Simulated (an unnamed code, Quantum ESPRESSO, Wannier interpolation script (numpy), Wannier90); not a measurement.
## LiAg: spin Hall conductivity from Wannier functions

Aim: the intrinsic spin Hall conductivity of LiAg and its change with filling.

Program: the unnamed code. Level of theory: PBE, plane waves, spinors with spin–orbit coupling; Wannier interpolation. Results are calculated unless marked as measured.

## (1) The starting structure

It takes space group Pm-3m (No. 221, cubic). Conventional cell: a = 3.168 Å, b = 3.168 Å, c = 3.168 Å, α = 90.00°, β = 90.00°, γ = 90.00°. Nearest to Li lie 8 Ag at 2.74 Å. Ag has 8 Li at 2.74 Å nearest. Farther neighbours are not listed.

As a file:

```cif
data_structure
_symmetry_space_group_name_H-M 'P 1'
_symmetry_Int_Tables_number 1
_cell_length_a 3.1680
_cell_length_b 3.1680
_cell_length_c 3.1680
_cell_angle_alpha 90.000
_cell_angle_beta 90.000
_cell_angle_gamma 90.000
_cell_volume 31.79
loop_
_atom_site_label
_atom_site_type_symbol
_atom_site_fract_x
_atom_site_fract_y
_atom_site_fract_z
_atom_site_occupancy
Li1 Li 0.00000 0.00000 0.00000 1
Ag2 Ag 0.50000 0.50000 0.50000 1
```

The cell is taken from the Crystallography Open Database. 

## (2) The state with spin–orbit coupling

Without spin–orbit coupling the spin Hall conductivity of a non-magnetic crystal vanishes, so the run uses two-component states. It also sets the energy scale for the windows of the Wannier step. A path through the zone is solved too, as a test for the model.

input.yaml

```yaml
crystal:
  lattice:
    - [3.168, 0.0, 0.0]
    - [0.0, 3.168, 0.0]
    - [0.0, 0.0, 3.168]
  atoms:
    - { symbol: Li, position: [0.0, 0.0, 0.0] }
    - { symbol: Ag, position: [0.5, 0.5, 0.5] }
kpoints:
  mp_grid: { grid: [7, 7, 7] }
  band_path:
    path:
      - [0.0, 0.0, 0.0]
      - [0.0, 0.5, 0.0]
      - [0.5, 0.5, 0.0]
      - [0.0, 0.0, 0.0]
      - [0.5, 0.5, 0.5]
      - [0.0, 0.5, 0.0]
    npoints: 15
scf:
  occupations: { method: fermi_dirac, width: 0.05 }
  n_extra_bands: 16
  max_iter: 120
hamiltonian:
  xc: pbe
  pseudopotentials: { kind: nc_fr }
magnetization:
  noncollinear: true
  spin_orbit: true
basis:
  ecutwfc: 890.0
output:
  write_bands: true
  eigenvalues: true
checkpoint:
  write: ck
```

Launch:

```sh
> dft run input.yaml --threads 2 --pin off --max-ram 6144MiB --backend cpu --events-out ev --progress --plain --runs-dir out
```

Numbers of over 12 decimals in the logs are rounded to 6 here.

Log:

```text
Warning: basis.ecutwfc = 890 eV is below the records' recommended 1115.666836 eV, and the density's cutoff is lower with it unless basis.ecutrho_ratio is high enough to keep the records' density cutoff: compare with a run at a higher cutoff
scf.n_extra_bands = 16 over 22 filled bands (N_el = 22.0): the run solves 38 bands
Engine: dft, aarch64-unknown-linux-gnu
Pseudopotentials: kind: nc_fr
Pseudopotential: Li, nc_fr, valence charge 3, recommended cutoff 1006.821291 eV (normal), Li.nc_fr.paw (PseudoDojo's, or run here from an input of PseudoDojo's: the run reads no file of this project's for it)
Pseudopotential: Ag, nc_fr, valence charge 19, recommended cutoff 1115.666836 eV (normal), Ag.nc_fr.paw (PseudoDojo's, or run here from an input of PseudoDojo's: the run reads no file of this project's for it)
Functional definition: PBE
  parameter kappa = 0.804
  parameter beta = 0.066725
  exchange = pbe_x(kappa = kappa, mu = beta*pi^2/3)
  correlation = pbe_c(beta = beta)
non-collinear run that drives no moment, with spin-orbit: no starting moment large enough to seed its density (crystal.atoms[].spin), no starting occupations that ask for one, no magnetisation constraint and no magnetic field, so the semilocal B_xc is pinned to zero
Crystal: 2 atoms, lattice volume = 31.795 Å³
Basis set: ecut = 890 eV, 1935 PW (Γ)
Bands: 38, of which v1, the nominal top of the filled ones, is band 22 counted from 1 (21 counted from 0)
Symmetry: 48 space group operations + 48 with time reversal
Magnetic group: BNS 221.93 (UNI 1595), of the structure as read, at distance tolerance 3.2e-5 Å
k-points: 20 of 343
Projection manifold: j_resolved (fully-relativistic pseudo-atomic orbitals)
Non-local potential: Li, projectors of the file, l = 0: 2, l = 1: 4
Non-local potential: Ag, projectors of the file, l = 0: 2, l = 1: 4, l = 2: 4
Initial density: superposition of atomic densities (chi_scale 0.1, normalization cell, long waves kept (reshape's long-wave potential 0.00 eV rms))
Initial wavefunctions: pseudopotential atomic-orbital guess
Functional: x = pbe(κ = 0.804, μ = 0.219515), c = pbe(β = 0.066725)
SCF iter   1: F=—  HF=-4415.141272 eV  |F-HF|=—  |Δ(HF+E_count)|=         —  Δρ=9.37e-2  dr2=3.58e0  dr2_m=0.00e0 (ungated)  ethr=3.10e-3  |M|=0.00e0 ∫|m|=0.00e0 μB  |m|>n=0.0e0 m-floor=0.0e0 τ_xc=0.0e0  β_m=0.30  ⟨swp⟩=7.1  Hψ=2040  notcnv=0  defer=100
preconditioner: auto → none  [metal: Δε(μ)=0.110 eV  Ē_g=13.706 eV  σ=0.050 eV  W_gap=0.47  n_scr=6 (ndim 8)  ℏωp=22.8 eV  f_vac=0.000  D(μ)=0.87/eV (n_scr^D=6)  sad-step TF]
SCF iter   2: F=—  HF=-4414.505837 eV  |F-HF|=—  |Δ(HF+E_count)|=   6.35e-1  Δρ=4.29e-2  dr2=8.59e-1  dr2_m=0.00e0 (ungated)  ethr=3.10e-3  |M|=0.00e0 ∫|m|=0.00e0 μB  |m|>n=0.0e0 m-floor=0.0e0 τ_xc=0.0e0  β_m=0.43  ⟨swp⟩=2.6  Hψ=631  notcnv=0  defer=192
SCF iter   3: F=—  HF=-4414.270089 eV  |F-HF|=—  |Δ(HF+E_count)|=   2.36e-1  Δρ=1.32e-2  dr2=4.49e-2  dr2_m=0.00e0 (ungated)  ethr=3.10e-3  |M|=0.00e0 ∫|m|=0.00e0 μB  |m|>n=0.0e0 m-floor=0.0e0 τ_xc=0.0e0  β_m=0.64  ⟨swp⟩=2.2  Hψ=498  notcnv=0  defer=192
SCF iter   4: F=—  HF=-4414.252400 eV  |F-HF|=—  |Δ(HF+E_count)|=   1.77e-2  Δρ=3.15e-3  dr2=3.09e-3  dr2_m=0.00e0 (ungated)  ethr=2.04e-4  |M|=0.00e0 ∫|m|=0.00e0 μB  |m|>n=0.0e0 m-floor=0.0e0 τ_xc=0.0e0  β_m=0.66  ⟨swp⟩=3.0  Hψ=681  notcnv=0  defer=194
SCF iter   5: F=—  HF=-4414.251461 eV  |F-HF|=—  |Δ(HF+E_count)|=   9.40e-4  Δρ=5.72e-4  dr2=9.16e-5  dr2_m=0.00e0 (ungated)  ethr=1.40e-5  |M|=0.00e0 ∫|m|=0.00e0 μB  |m|>n=0.0e0 m-floor=0.0e0 τ_xc=0.0e0  β_m=0.80  ⟨swp⟩=2.4  Hψ=434  notcnv=0  defer=194
SCF iter   6: F=—  HF=-4414.251637 eV  |F-HF|=—  |Δ(HF+E_count)|=   1.77e-4  Δρ=8.10e-5  dr2=1.32e-6  dr2_m=0.00e0 (ungated)  ethr=4.16e-7  |M|=0.00e0 ∫|m|=0.00e0 μB  |m|>n=0.0e0 m-floor=0.0e0 τ_xc=0.0e0  β_m=0.78  ⟨swp⟩=2.0  Hψ=463  notcnv=0  defer=194
SCF iter   7: F=—  HF=-4414.251637 eV  |F-HF|=—  |Δ(HF+E_count)|=   1.88e-7  Δρ=2.73e-5  dr2=2.91e-7  dr2_m=0.00e0 (ungated)  ethr=4.55e-10  |M|=0.00e0 ∫|m|=0.00e0 μB  |m|>n=0.0e0 m-floor=0.0e0 τ_xc=0.0e0  β_m=0.81  ⟨swp⟩=12.8  Hψ=2294  notcnv=0
SCF iter   8: F=-4414.251637 eV  HF=-4414.251637 eV  |F-HF|=4.74e-9  |Δ(HF+E_count)|=   7.88e-8  Δρ=4.30e-6  dr2=5.44e-9  dr2_m=0.00e0 (ungated)  ethr=4.55e-10  |M|=0.00e0 ∫|m|=0.00e0 μB  |m|>n=0.0e0 m-floor=0.0e0 τ_xc=0.0e0  ⟨swp⟩=2.1  Hψ=680  notcnv=0
SCF 1 converged in 8 iterations: F = -4414.251637 eV  dr2 = 5.44e-9
NSCF: frozen V_eff on 76 k-points
SCF converged after 8 iterations
Magnetization: |M| = 0.0000 μB,  M = (+0.0000, +0.0000, +0.0000) μB
Absolute magnetization: 0.0000 μB (∫|m|)
  site 0: m = (+0.0000, +0.0000, +0.0000) μB, |m| = 0.0000 μB  (R = 1.13 Å)
  site 1: m = (+0.0000, +0.0000, +0.0000) μB, |m| = 0.0000 μB  (R = 1.13 Å)
Free energy (F): -4414.251637 eV
Harris-Foulkes:  -4414.251637 eV  (|F-HF|=4.74e-9)
Internal energy: -4414.248097 eV  (E = F + TS)
E sigma→0 (E₀):  -4414.249867 eV
Entropy (-TS):   -0.003540 eV (-1.770 meV/atom)
Fermi energy:    10.339358 eV
--- Per-component energies (eV) ---
  E_band       = -435.094364
  E_kinetic    = 1580.912756
  E_local      = -3844.587694  (includes V_loc(G=0)·N_el)
  E_nonlocal   = -176.483983
  E_hartree    = 1295.563225
  E_xc         = -676.032692
  E_vxc        = -586.066885  (∫ρ·V_xc dr)
  E_ewald      = -2593.619708
  E_smearing   = -0.003540  (= −TS)
  E_closure    = 0.000000  (closes the sum)
  Σ components = -4414.251637   (vs F -4414.251637, Δ=0.00e0)
--- Band table (eV; the first three rows and the last of 20) ---
  k-point 0: bands = [... 18 lower, 6.2564, 6.2564, 6.5644, 6.5644, 16.8948, 16.8948, 17.1826, 17.1826, ... 12 higher]
  k-point 1: bands = [... 18 lower, 6.2206, 6.2206, 6.5053, 6.5053, 15.3226, 15.3226, 17.4499, 17.4499, ... 12 higher]
  k-point 2: bands = [... 18 lower, 6.1396, 6.1396, 6.4495, 6.4495, 12.5530, 12.5530, 18.7152, 18.7152, ... 12 higher]
  k-point 19: bands = [... 18 lower, 6.7360, 6.7360, 12.4958, 12.4958, 14.2286, 14.2286, 14.4371, 14.4371, ... 12 higher]
```

The job ended after 30 s (2 threads of Arm Neoverse N1, shared host; peak memory 0.47 GiB; 60 s of CPU time).

This step gave:

```
Fermi energy : 10.34 eV
```

The run, held to time reversal, converged; its Fermi energy lies at 10.34 eV on this program's zero.

The cutoff lies under the one recommended for these potentials, to save time; total energies need not be converged at it.

## (3) Overlaps and projections

The dense sums are done on a tight-binding model made from this coarse mesh. The frozen window covers the Fermi energy, where the model has to be best; the outer window reaches high to give the trial orbitals states to project on.

Trial orbitals: Li 2s, Li 2p, Ag 5s, Ag 5p and Ag 4d (26 spinor functions). The windows are counted from the Fermi energy of the run before: outer to 39.4 eV above it, frozen to 3.0 eV.

input.yaml, the sections that differ from step 2:

```yaml
kpoints:
  mp_grid: { grid: [7, 7, 7] }
checkpoint:
  read: ck
  post_process_only: true
output:
  wannier:
    kmesh: [4, 4, 4]
    projections:
      - { species: Li, l: s, shell: 2 }
      - { species: Li, l: p, shell: 2 }
      - { species: Ag, l: s, shell: 5 }
      - { species: Ag, l: p, shell: 5 }
      - { species: Ag, l: d, shell: 4 }
    seedname: w
    disentanglement: { window: [4.01, 49.69], frozen_window: [4.01, 13.34] }
# crystal, scf, hamiltonian, magnetization, basis: as in step 2
```

Log:

```text
[...]
Li: the file doesn't list 2p, so it is added from the neutral free atom
Ag: the file doesn't list 5p, so it is added from the neutral free atom
[...]
Crystal: 2 atoms, lattice volume = 31.795 Å³
Basis set: ecut = 890 eV, 1935 PW (Γ)
Bands: 38, of which v1, the nominal top of the filled ones, is band 22 counted from 1 (21 counted from 0)
Symmetry: 48 space group operations + 48 with time reversal
[...]
k-points: 20 of 343
Projection manifold: j_resolved (fully-relativistic pseudo-atomic orbitals)
[...]
Stability of the state it starts from, as read at its close in the noncollinear treatment: not read negative (Ritz values of 1 − χ₀K, real part plus size of imaginary part, from 0.97 to 1.4, by its mixing steps under the symmetry group of the SCF that read it)
[...]
NSCF: frozen V_eff on 20 k-points
SCF 1: post-processed at a frozen density
[...]
WARN: eigensolver did not converge (k=0): 4 band(s) unlocked after 20 sweeps at ethr=2.36e-12 eV (storage-precision floor; scheduled 1.00e-12 eV) (lowest unlocked band 34, counted from 0; max residual 1.07e-2 eV among the unlocked bands, 1.07e-2 eV over every band; other slots of this pass that fall short are told together in one closing line; warning suppressed until the next SCF loop or pass starts)
WARN: eigensolver did not converge in 5 slots of this pass, the one above among them; of largest residual over every band (k=11): 2 band(s) unlocked (lowest unlocked band 36, counted from 0; max residual 7.47e-2 eV among the unlocked bands, 7.47e-2 eV over every band); of lowest unlocked band (k=0): band 34
the Wannier pass solved 12 of the 64 points of its mesh, and has the states at the others by symmetry: states obtained by the crystal's operations at points that were solved too leave a residual of 4.68e-13 eV (read by the count's bands and the next), within 5.56e-6 eV
[...]
post-processed at a frozen density (a non-self-consistent diagonalisation pass)
Frozen density: held to its close (this run's Kohn–Sham map moves it by 0.924 times the closing residual that it is held to, a close tighter than 2.5e-8 e/Å³ being held as that figure; up to 4 times is held)
Magnetization: |M| = 0.0000 μB,  M = (+0.0000, +0.0000, +0.0000) μB
Absolute magnetization: 0.0000 μB (∫|m|)
  site 0: m = (+0.0000, +0.0000, +0.0000) μB, |m| = 0.0000 μB  (R = 1.13 Å)
  site 1: m = (+0.0000, +0.0000, +0.0000) μB, |m| = 0.0000 μB  (R = 1.13 Å)
Free energy (F): -4414.251637 eV
[...]
Internal energy: -4414.248097 eV  (E = F + TS)
E sigma→0 (E₀):  -4414.249867 eV
Entropy (-TS):   -0.003540 eV (-1.770 meV/atom)
Fermi energy:    10.339358 eV
[...]
--- Band table (eV; the first three rows and the last of 20) ---
  k-point 0: bands = [... 18 lower, 6.2564, 6.2564, 6.5644, 6.5644, 16.8948, 16.8948, 17.1826, 17.1826, ... 12 higher]
  k-point 1: bands = [... 18 lower, 6.2206, 6.2206, 6.5053, 6.5053, 15.3226, 15.3226, 17.4499, 17.4499, ... 12 higher]
  k-point 2: bands = [... 18 lower, 6.1396, 6.1396, 6.4495, 6.4495, 12.5530, 12.5530, 18.7152, 18.7152, ... 12 higher]
  k-point 19: bands = [... 18 lower, 6.7360, 6.7360, 12.4958, 12.4958, 14.2286, 14.2286, 14.4371, 14.4371, ... 12 higher]
```

The job ended after 63 s (2 threads; peak memory 0.65 GiB; 2.1 min of CPU time).

The run warns that some states missed the solver's threshold; the test on the path below shows whether that reached the model.

The run wrote the overlaps, projections and energies for the next step.

## (4) Berry-phase sums

The spin Berry curvature peaks sharply where spin–orbit coupling splits states near the Fermi energy, so the sum is repeated on finer meshes, and a temperature smooths the occupation step.

A script picks the subspace from the projections, lowers the spread by a short descent, and takes spin and orbital operators from the orthonormalised projections. Pairs of states closer than 0.02 eV are damped in the spin and orbital sums (the key broadening serves the optics alone). Meshes are rounded to multiples of the Wannier mesh, and the results are averaged over the point group, which imposes its zeros and equalities. The tops of the windows are set anew from the energies on the Wannier mesh. The key l_leaves_out drops the listed p shells from the orbital operator. 

berry.in

```
seed = w
model = projections
fermi_energy = 10.33936
temperature = 100
threads = 2
electrons = 12
meshes = 32 32 32  68 68 68  100 100 100
reduce_mesh = true
outer_window = 4.01 49.11
frozen_window = 4.01 13.34
subspace_iterations = 15
spread_steps = 150
start = atomic
l_leaves_out = 2 4  # p shells of the metals
broadening = 0.2
bands_file = bands.tsv
path = 0 0 0  0 0.5 0  0.5 0.5 0  0 0 0  0.5 0.5 0.5  0 0.5 0
check_window = 1.5
```

Launch:

```sh
> python berry.py berry.in
```

Log:

```text
Wannier interpolation of Berry-phase quantities

 bands 76, functions 26, k-points 64 (4 4 4), neighbours 6
 states in the outer window: 54 to 62; frozen: 10 to 16
 subspace: Omega_I = 18.7336 A^2 after 15 iterations; least singular value of the projections 3.60e-02; spread descent 40 steps; share on the trial orbitals 0.9776
 total spread 30.5352 A^2
   n      centre (A)                     spread (A^2)
   1    0.0000    0.0000    0.0000     1.4373
   2    0.0000    0.0000    0.0000     1.4373
   3    0.0000    0.0000    0.0000     1.2053
   4    0.0000    0.0000    0.0000     1.2053
   5    0.0000    0.0000    0.0000     1.2053
   6    0.0000    0.0000    0.0000     1.2053
[...]
sums are averaged over 96 operations of the point group (48 with time reversal)
 Fermi level of the model for 12 electrons at 100 K: 10.2015 eV (-138 meV from the typed one)

 bands on the path within 1.5 eV of the Fermi level: miss against the run's own, r.m.s. 112.1 meV, largest 424 meV (246 levels)
 model ready after 14 s

 anomalous Hall conductivity at the Fermi level (S/cm)
   mesh            T = 0: yz          zx          xy    |  T: yz          zx          xy       seconds   points summed
   32   32   32          0.0         0.0         0.0  |         0.0         0.0         0.0      42.0     32768
   68   68   68          0.0         0.0         0.0  |         0.0         0.0         0.0      13.9     10560
  100  100  100          0.0         0.0         0.0  |         0.0         0.0         0.0      38.3     29120
 mesh 32 32 32: spin Hall z:xy x:yz y:zx     237.2     237.2     237.2; orbital    -506.2    -506.2    -506.2; Nernst   0.000   0.000   0.000
 mesh 68 68 68: spin Hall z:xy x:yz y:zx     231.6     231.6     231.6; orbital    -498.1    -498.1    -498.1; Nernst   0.000   0.000   0.000
 mesh 100 100 100: spin Hall z:xy x:yz y:zx     232.3     232.3     232.3; orbital    -499.6    -499.6    -499.6; Nernst   0.000   0.000   0.000
 largest part removed by the averaging on the shifted mesh 32 32 32 (noise of model and mesh): ahc 0, shc 3, ohc 6

 at the Fermi level, T = 100 K: states below 12.000, density of states 0.544 /eV a cell
[...]
plasma energies xx yy zz (eV):    7.058    7.058    7.058
[...]
spin Hall conductivity ((hbar/e) S/cm); rows current, columns field
   x         0.0        0.0        0.0
             0.0        0.0      232.3
             0.0     -232.3        0.0
   y         0.0        0.0     -232.3
             0.0        0.0        0.0
           232.3        0.0        0.0
   z         0.0      232.3        0.0
          -232.3        0.0        0.0
             0.0        0.0        0.0
 orbital (atom-centred) Hall conductivity ((hbar/e) S/cm); rows current, columns field
   x         0.0        0.0        0.0
             0.0        0.0     -499.6
             0.0      499.6        0.0
   y         0.0        0.0      499.6
             0.0        0.0        0.0
          -499.6        0.0        0.0
   z         0.0     -499.6        0.0
           499.6        0.0        0.0
             0.0        0.0        0.0
[...]
done after 108 s
```

Run time: 1.8 min. Hardware: 2 threads; peak memory 0.22 GiB.

The model misses the run's bands near the Fermi energy by more than 50 meV r.m.s. or 400 meV, so its sums are not taken as properties.

Read from the output:

- least singular value of the projections: 0.03599
- miss along the path near the Fermi energy, r.m.s.: 0.1121 eV
- miss along the path near the Fermi energy, largest: 0.4241 eV

[end of part 1 of 2]

[Logs and program files are shortened in this print: banners, set-up blocks, solver, clock and traceback lines can be left out without a mark of their own.]

[Logs are printed without paths, hosts, clocks, repeated set-up lines and the standing remarks that a program may print on its own settings, such as how far it seeks lower states.]

[Hosts, paths, dates, database ids (printed as entryN), source tags and the programs' standing remarks are cut or masked in the printed files.]

[Where a cell is said to come from a database of computed structures, the database is the Materials Project.]

[Lattice constants of own cells that a recipe calls measured were typed without a cited source.]

[This study's Quantum ESPRESSO runs used version 7.5.]
